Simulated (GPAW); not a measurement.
Cs3Bi (Fm-3m), treated twice.

It takes space group Fm-3m (No. 225, cubic). The conventional cell has a = 9.393 Å, b = 9.393 Å, c = 9.393 Å, α = 90.00°, β = 90.00°, γ = 90.00°. Cs has 4 Bi at 4.07 Å and 4 Cs at 4.07 Å nearest. Nearest to Cs lie 8 Cs at 4.07 Å. Nearest to Bi lie 8 Cs at 4.07 Å. Farther neighbours are not listed.

```xyz
4
Lattice="0.0000 4.6966 4.6966 4.6966 0.0000 4.6966 4.6966 4.6966 0.0000" Properties=species:S:1:pos:R:3 pbc="T T T"
Cs    2.3483    2.3483    2.3483
Cs    7.0449    7.0449    7.0449
Cs    4.6966    4.6966    4.6966
Bi    0.0000    0.0000    0.0000
```

The cell and positions are those that the Materials Project relaxed with its own functionals (PBE, PBE+U or r2SCAN), kept fixed. Spin-orbit coupling is left out unless a run names it.

The first (GPAW, G0W0 on LDA, PAW, 2×2×2 mesh, 218 bands, screening to 60 eV, Godby-Needs plasmon pole) moved the gap on the mesh from 0.12 eV to 0.80 eV.

Question: What gap does the second give (GPAW, G0W0 on LDA, extrapolated in the cutoff, PAW, 2×2×2 mesh, screening to 100 eV, Godby-Needs plasmon pole)?

0.96 eV, that is +0.16 eV from the first. 

These stock PAW sets were not made for GW.

In the G0W0, extrapolated in the cutoff run levels were corrected at 2 k points alone, so a gap called «on the mesh» is the least over those, and an edge elsewhere would be missed.

Measured cost of this study's runs, whether or not they are used above (GPAW, LDA, Cs3Bi, 4 atoms, cutoff 450 eV), on shared hosts:

| run | k-mesh | bands | screening cutoff | frequencies | hardware | wall time |
| --- | --- | --- | --- | --- | --- | --- |
| SCF | 4×4×4 | – | – | – | 4 MPI ranks of Arm Neoverse V2 | 11 s |
| states at fixed density | 2×2×2 | 480 | – | – | 3 MPI ranks of Arm Neoverse V2 | 74 s |
| G0W0 | 2×2×2 | 218 | 60 eV | plasmon pole | 4 MPI ranks of Arm Neoverse V2 | 24 s |
| G0W0 | 2×2×2 | – | 100 eV | plasmon pole | 4 MPI ranks of Arm Neoverse V2 | 2.7 min |

Each time is that of one step. Some steps read the files of earlier runs, which need not all be listed here.

[Paths, hosts, dates, memory and timing lines, banners, echoed tables and standing remarks are left out of the program output.]

[Logs are printed without paths, hosts, clocks, repeated set-up lines and the standing remarks that a program may print on its own settings, such as how far it seeks lower states.]

[Runs of the session that timed out or met a known fault of the program may be left out.]

[Hosts, paths, dates, database ids (printed as entryN), source tags and the programs' standing remarks are cut or masked in the printed files.]
